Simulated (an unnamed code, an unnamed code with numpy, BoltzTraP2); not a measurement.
# Al2O3 (Corundum): band edges, effective masses and transport, part 2 of 3

Wanted: the gap, valleys, effective masses and constant-relaxation-time transport of Al2O3 (Corundum).

unnamed code; DFT LDA, scalar-relativistic, plane waves, PAW.

So far, gap on the ground-state mesh (eV): step 2 (a first look on a coarse mesh) 6.16; step 3 (relaxing the atoms, smearing width 0.02 eV) 6.18.

### Step 5. Curvature at the band edges

The curvature is taken from levels at small steps around each extremum, in 13 directions and at two step lengths.

The input, input.yaml:

```yaml
crystal:
  lattice:
    - [2.3802500188, 1.3742379891, 4.331867]
    - [-2.3802500188, 1.3742379891, 4.331867]
    - [0.0, -2.7484759782, 4.331867]
  atoms:
    - { symbol: Al, position: [0.3520371643, 0.3520371643, 0.3520371643] }
    - { symbol: Al, position: [0.1479628357, 0.1479628357, 0.1479628357] }
    - { symbol: Al, position: [0.6479628357, 0.6479628357, 0.6479628357] }
    - { symbol: Al, position: [0.8520371643, 0.8520371643, 0.8520371643] }
    - { symbol: O, position: [0.5556425398, 0.9443574602, 0.25] }
    - { symbol: O, position: [0.25, 0.5556425398, 0.9443574602] }
    - { symbol: O, position: [0.9443574602, 0.25, 0.5556425398] }
    - { symbol: O, position: [0.4443574602, 0.0556425398, 0.75] }
    - { symbol: O, position: [0.75, 0.4443574602, 0.0556425398] }
    - { symbol: O, position: [0.0556425398, 0.75, 0.4443574602] }
kpoints:
  mp_grid: { grid: [6, 6, 6] }
hamiltonian:
  xc: lda
scf:
  occupations: { method: gaussian, width: 0.01 }
  n_extra_bands: 16
output:
  eigenvalues: true
  eigenstates:
    kpoints:
      - [0.0, 0.0, 0.0]
      - [0.003030628, -0.003030628, 0.0]
      - [0.001749734, 0.001749734, -0.003499468]
      - [0.005515504, 0.005515504, 0.005515504]
      - [0.003380227, -0.000905729, -0.002474498]
      - [0.000905729, -0.003380227, 0.002474498]
      - [0.006043028, 0.001757073, 0.003900051]
      - [-0.001757073, -0.006043028, -0.003900051]
      [... 151 more points cut here ...]
checkpoint:
  read: start.run
  write: ck
  compress: false
  write_wavefunctions: false
  write_every: 100000
```

On the command line:

```
dft run input.yaml --threads 4 --pin off --max-ram 16384MiB --backend cpu --events-out ev --progress --plain --runs-dir out
```

Numbers of over 12 decimals in the logs are rounded to 6 here.

Output:

```text
[...]
Crystal: 10 atoms, lattice volume = 85.018 Å³
Basis set: ecut = 420 eV, 1653 PW (Γ)
Bands: 40, of which v1, the nominal top of the filled ones, is band 24 counted from 1 (23 counted from 0)
Symmetry: 12 space group operations
[...]
k-points: 32 of 216
[...]
SCF iter   2: F=-5399.826875 eV  HF=-5399.826875 eV  |F-HF|=7.28e-12  |Δ(HF+E_count)|=   1.41e-7  Δρ=2.41e-7  dr2=5.64e-11  ethr=1.00e-12  ⟨swp⟩=5.2  Hψ=4082  notcnv=0
SCF 1 converged in 2 iterations: F = -5399.826875 eV  dr2 = 5.64e-11
[...]
SCF converged after 2 iterations
Free energy (F): -5399.826875 eV
[...]
Internal energy: -5399.826875 eV  (E = F + TS)
E sigma→0 (E₀):  -5399.826875 eV
Fermi energy:    10.464067 eV
[...]
--- Band table (eV; the first three rows and the last of 32) ---
  k-point 0: bands = [... 20 lower, 6.8889, 7.3555, 7.3555, 7.3744, 13.5537, 16.3493, 17.9245, 18.7533, ... 12 higher]
  k-point 1: bands = [... 20 lower, 6.6926, 7.0411, 7.3148, 7.3302, 14.1732, 16.8494, 17.5205, 18.3331, ... 12 higher]
  k-point 2: bands = [... 20 lower, 6.5315, 6.8368, 7.1624, 7.1973, 15.4580, 17.0199, 17.3183, 17.7488, ... 12 higher]
  k-point 31: bands = [... 20 lower, 7.0158, 7.0158, 7.0158, 7.0158, 15.9374, 15.9374, 18.2398, 18.2398, ... 12 higher]
```

Elapsed: 11 s, on 4 threads of Arm Neoverse N1, shared host; peak memory 0.49 GiB; 43 s of CPU time.

This step gave:

```yaml
gap: 6.179 eV
least_direct_gap_at_the_extrema: 6.179 eV
```

Principal masses from central differences at 0.008 and 0.03 1/Å; none where several bands meet, where no mass tensor could be fitted or where the gap at the point is too small for a parabola. Band extrema:

```
      band  point  k1    k2    k3  valleys in the zone  degeneracy  E - E_VBM (eV)  direct gap there (eV)  m1 (m_e)  m2 (m_e)  m3 (m_e)  DOS mass of one valley (m_e)  conductivity mass (m_e)  non-parabolicity (1/eV)
conduction      Γ   0     0     0                    1           1           6.179                  6.179     0.382     0.382     0.411                         0.392                    0.391                        -
   valence      Γ   0     0     0                    1           1               0                  6.179         -         -         -                             -                        -                        -
   valence      F   0  -0.5  -0.5                    3           1          -0.237                  9.634      1.02      3.02      13.2                          3.44                     2.16                        -
```

Cartesian directions of the cell. Directional masses, by row:

```
      band  point  branch from the edge  offset from the edge (eV)  m along 100 (m_e)  m along 010 (m_e)  m along 001 (m_e)  m along 110 (m_e)  m along 101 (m_e)  m along 011 (m_e)  m along 111 (m_e)
conduction      Γ                     1                          0              0.382              0.382              0.411              0.382              0.396              0.396              0.391
   valence      Γ                     1                          0               7.16               7.12              0.352               7.14              0.945              0.921                1.6
   valence      Γ                     2                      0.019                  -                  -               26.1                  -                  -                  -               13.8
   valence      Γ                     3                      0.019               0.46               0.46               26.1               0.46              0.772              0.689              0.678
   valence      F                     1                          0               1.41               3.49               2.55               1.16                1.4                2.3               1.14
```

The band alignment (eV, zero at the valence-band maximum):

```
              energy (eV)
conduction Γ         6.18
   valence Γ         0.00
   valence Γ        -0.02
   valence Γ        -0.02
   valence F        -0.24
```

The refined gap is 6.179 eV, within a few meV of the value on the ground-state mesh.

### Step 6. Boltzmann transport at constant relaxation time

Boltzmann transport with one relaxation time: doping only moves the chemical potential, and τ drops out of the Seebeck and Hall coefficients.

This step: DFT LDA, scalar-relativistic, plane waves, PAW (unnamed code with numpy post-processing).

This step gave:

| Item | Value |
| --- | --- |
| hole density-of-states mass at 300 K | 10.2 m_e, all valleys |
| electron density-of-states mass at 300 K | 0.394 m_e, all valleys; rough where light |
| gap used | 6.179 eV |

Rigid bands, constant relaxation time; rows that the mesh does not resolve are left out; y agrees with x. Transport, by row, the first 40 of 47 rows:

```
T (K)  doping (cm^-3, + holes)  mu - E_VBM (eV)  S x (uV/K)  S z (uV/K)  sigma/tau x (1/(Ω m s))  sigma/tau z (1/(Ω m s))  kappa_e/tau x (W/(m K s))  kappa_e/tau z (W/(m K s))  S² sigma/tau x (W/(m K² s))  S² sigma/tau z (W/(m K² s))  R_H, B along z (cm³/C)  Lorenz number (1e-8 V²/K²)  conductivity mass (m_e)  minority/majority carriers  mean S with tau ~ 1/DOS (uV/K)
  300                 -1.00e21            6.969       -13.4       -13.7                  5.41e19                  4.94e19                    3.93e14                    3.60e14                       9.71e9                       9.32e9                -0.00623                        2.42                    0.536                   6.90e-118                            -4.4
  300                 -3.00e20            6.562         -28       -27.9                  1.90e19                  1.75e19                    1.37e14                    1.26e14                      1.49e10                      1.36e10                 -0.0208                         2.4                    0.456                   1.60e-110                           -15.2
  300                 -1.00e20            6.368       -55.7       -55.6                  6.75e18                  6.24e18                    4.69e13                    4.34e13                      2.10e10                      1.93e10                 -0.0625                        2.32                    0.428                   8.60e-107                             -34
  300                 -3.00e19             6.26      -112.7      -111.8                  2.09e18                  1.96e18                    1.33e13                    1.24e13                      2.66e10                      2.45e10                  -0.208                        2.12                    0.413                   1.90e-104                           -79.8
  300                 -3.00e18            6.165      -281.2      -281.3                  2.14e17                  2.00e17                    1.23e12                    1.14e12                      1.69e10                      1.58e10                   -2.09                         1.9                    0.404                   7.50e-102                          -235.4
  300                 -1.00e18            6.133      -373.2      -373.3                  7.15e16                  6.68e16                    4.04e11                    3.75e11                       9.96e9                       9.30e9                   -6.26                        1.88                    0.403                   7.50e-101                          -325.6
  300                 -1.00e17            6.073      -570.4      -570.5                  7.16e15                  6.68e15                    4.02e10                    3.73e10                       2.33e9                       2.17e9                   -62.6                        1.87                    0.403                    7.90e-99                          -521.9
  300                  1.00e17           0.2331       967.3       989.7                  7.35e14                  9.11e14                     3.43e9                     4.75e9                       6.88e8                       8.92e8                    59.9                        1.63                     3.55                    8.00e-99                           958.5
  300                  1.00e18           0.1735       768.9       791.2                  7.35e15                  9.11e15                    3.43e10                    4.75e10                       4.35e9                       5.70e9                    5.99                        1.63                     3.55                   8.00e-101                           760.1
  300                  3.00e18           0.1451       674.3       696.6                  2.20e16                  2.73e16                    1.03e11                    1.43e11                      1.00e10                      1.33e10                       2                        1.63                     3.55                   8.80e-102                           665.4
  300                  1.00e19           0.1139       570.5       592.8                  7.35e16                  9.12e16                    3.44e11                    4.76e11                      2.39e10                      3.20e10                   0.599                        1.63                     3.55                   7.90e-103                           561.7
  300                  3.00e19           0.0852       475.9       498.2                  2.20e17                  2.74e17                    1.03e12                    1.43e12                      4.99e10                      6.80e10                     0.2                        1.63                     3.55                   8.70e-104                           467.1
  300                  1.00e20           0.0532       372.3       394.4                  7.35e17                  9.19e17                    3.47e12                    4.81e12                      1.02e11                      1.43e11                  0.0604                        1.64                     3.54                   7.60e-105                           363.5
  300                  3.00e20            0.022       278.1       299.7                  2.21e18                  2.80e18                    1.07e13                    1.48e13                      1.71e11                      2.52e11                  0.0205                        1.67                     3.51                   7.60e-106                           269.2
  300                  1.00e21          -0.0191       176.9       196.2                  7.37e18                  9.89e18                    3.80e13                    5.43e13                      2.31e11                      3.81e11                 0.00651                        1.76                     3.43                   4.60e-107                           166.6
  600                 -1.00e21            6.965       -26.7       -26.6                  5.38e19                  4.92e19                    7.78e14                    7.10e14                      3.84e10                      3.48e10                -0.00625                        2.41                    0.539                    6.10e-59                           -10.2
  600                 -3.00e20            6.556         -55       -54.8                  1.89e19                  1.74e19                    2.60e14                    2.39e14                      5.71e10                      5.20e10                 -0.0208                         2.3                    0.461                    5.50e-55                           -30.6
  600                 -1.00e20            6.357      -104.8      -104.3                  6.68e18                  6.17e18                    8.52e13                    7.87e13                      7.33e10                      6.72e10                 -0.0625                        2.13                    0.433                    7.90e-53                           -69.8
  600                 -3.00e19            6.234      -184.5      -183.7                  2.06e18                  1.91e18                    2.42e13                    2.25e13                      7.01e10                      6.45e10                  -0.208                        1.96                    0.421                    2.80e-51                          -141.4
  600                 -1.00e19            6.159      -270.7        -270                  6.92e17                  6.44e17                    7.87e12                    7.29e12                      5.07e10                      4.69e10                  -0.625                        1.89                    0.417                    3.70e-50                          -223.7
  600                 -3.00e18             6.09      -371.3      -370.6                  2.08e17                  1.94e17                    2.33e12                    2.16e12                      2.87e10                      2.66e10                   -2.08                        1.86                    0.415                    4.60e-49                          -322.5
  600                 -1.00e18            6.031        -465      -464.3                  6.95e16                  6.47e16                    7.76e11                    7.18e11                      1.50e10                      1.40e10                   -6.25                        1.86                    0.415                    4.30e-48                          -415.7
  600                 -1.00e17            5.911        -663      -662.3                  6.96e15                  6.48e15                    7.74e10                    7.17e10                       3.06e9                       2.84e9                   -62.5                        1.85                    0.415                    4.40e-46                          -613.4
  600                  1.00e17           0.5111        1036        1057                  6.95e14                  1.03e15                     6.30e9                    1.00e10                       7.46e8                       1.15e9                    71.4                        1.56                      3.5                    4.40e-46                            1012
  600                  1.00e18            0.392       837.5       858.2                  6.95e15                  1.03e16                    6.30e10                    1.00e11                       4.88e9                       7.56e9                    7.14                        1.56                      3.5                    4.40e-48                           813.4
  600                  3.00e18           0.3352       742.8       763.5                  2.08e16                  3.08e16                    1.89e11                    3.00e11                      1.15e10                      1.79e10                    2.38                        1.56                      3.5                    4.90e-49                           718.7
  600                  1.00e19           0.2728       639.1       659.7                  6.95e16                  1.03e17                    6.30e11                    1.00e12                      2.84e10                      4.47e10                   0.714                        1.56                      3.5                    4.40e-50                             615
  600                  3.00e19           0.2158       544.4       565.1                  2.08e17                  3.08e17                    1.89e12                    3.01e12                      6.18e10                      9.84e10                   0.238                        1.56                      3.5                    4.90e-51                           520.3
  600                  1.00e20           0.1528       440.8       461.4                  6.94e17                  1.03e18                    6.32e12                    1.01e13                      1.35e11                      2.19e11                  0.0716                        1.57                      3.5                    4.30e-52                           416.5
  600                  3.00e20           0.0938       346.5       366.8                  2.08e18                  3.10e18                    1.91e13                    3.05e13                      2.49e11                      4.17e11                  0.0241                        1.58                      3.5                    4.60e-53                           321.7
  600                  1.00e21           0.0237       244.2       263.5                  6.85e18                  1.05e19                    6.51e13                    1.05e14                      4.09e11                      7.27e11                 0.00739                        1.62                      3.5                    3.60e-54                           217.7
  900                 -1.00e21            6.959         -40       -39.7                  5.35e19                  4.89e19                    1.14e15                    1.04e15                      8.57e10                      7.71e10                -0.00626                        2.36                    0.542                    3.70e-39                           -16.1
  900                 -3.00e20            6.546       -80.7       -80.2                  1.86e19                  1.71e19                    3.68e14                    3.38e14                      1.21e11                      1.10e11                 -0.0209                        2.19                    0.467                    2.50e-36                           -47.1
  900                 -1.00e20            6.336      -143.7      -143.1                  6.56e18                  6.06e18                    1.19e14                    1.10e14                      1.36e11                      1.24e11                 -0.0626                        2.01                    0.441                    1.10e-34                          -101.4
  900                 -3.00e19            6.193      -232.8        -232                  2.01e18                  1.87e18                    3.45e13                    3.19e13                      1.09e11                      1.00e11                  -0.209                         1.9                     0.43                    2.40e-33                            -185
  900                 -1.00e19            6.092      -322.7      -321.9                  6.76e17                  6.27e17                    1.13e13                    1.05e13                      7.04e10                      6.50e10                  -0.626                        1.86                    0.427                    2.60e-32                          -272.7
  900                 -3.00e18            5.994      -424.7      -423.9                  2.03e17                  1.89e17                    3.38e12                    3.12e12                      3.67e10                      3.39e10                   -2.09                        1.84                    0.426                    3.10e-31                          -373.9
  900                 -1.00e18            5.907      -518.8        -518                  6.79e16                  6.30e16                    1.12e12                    1.04e12                      1.83e10                      1.69e10                   -6.26                        1.84                    0.425                    2.90e-30                          -467.8
  900                 -1.00e17            5.728        -717      -716.2                  6.79e15                  6.30e15                    1.12e11                    1.04e11                       3.49e9                       3.23e9                   -62.6                        1.84                    0.425                    2.90e-28                          -665.8
  900                  1.00e17           0.8101        1080        1094                  6.24e14                  1.00e15                     8.14e9                    1.22e10                       7.27e8                       1.20e9                    76.5                        1.41                     3.76                    2.90e-28                            1048
```

Mean of the diagonal. Table of Seebeck coefficient by p-type doping:

```
p-type doping (cm^-3)  300 K (μV/K)  600 K (μV/K)  900 K (μV/K)
               1.0e17           975          1043          1085
               1.0e18           776           844           886
               3.0e18           682           750           792
               1.0e19           578           646           688
               3.0e19           483           551           593
               1.0e20           380           448           490
               3.0e20           285           353           395
               1.0e21           183           251           293
```

(Continued in part 3 of 3.)

[Launcher and loader lines and one remark on files are left out of these logs.]

[Logs are printed without paths, hosts, clocks, repeated set-up lines and the standing remarks that a program may print on its own settings, such as how far it seeks lower states.]

[Hosts, paths, dates, database ids (printed as entryN), source tags and the programs' standing remarks are cut or masked in the printed files.]
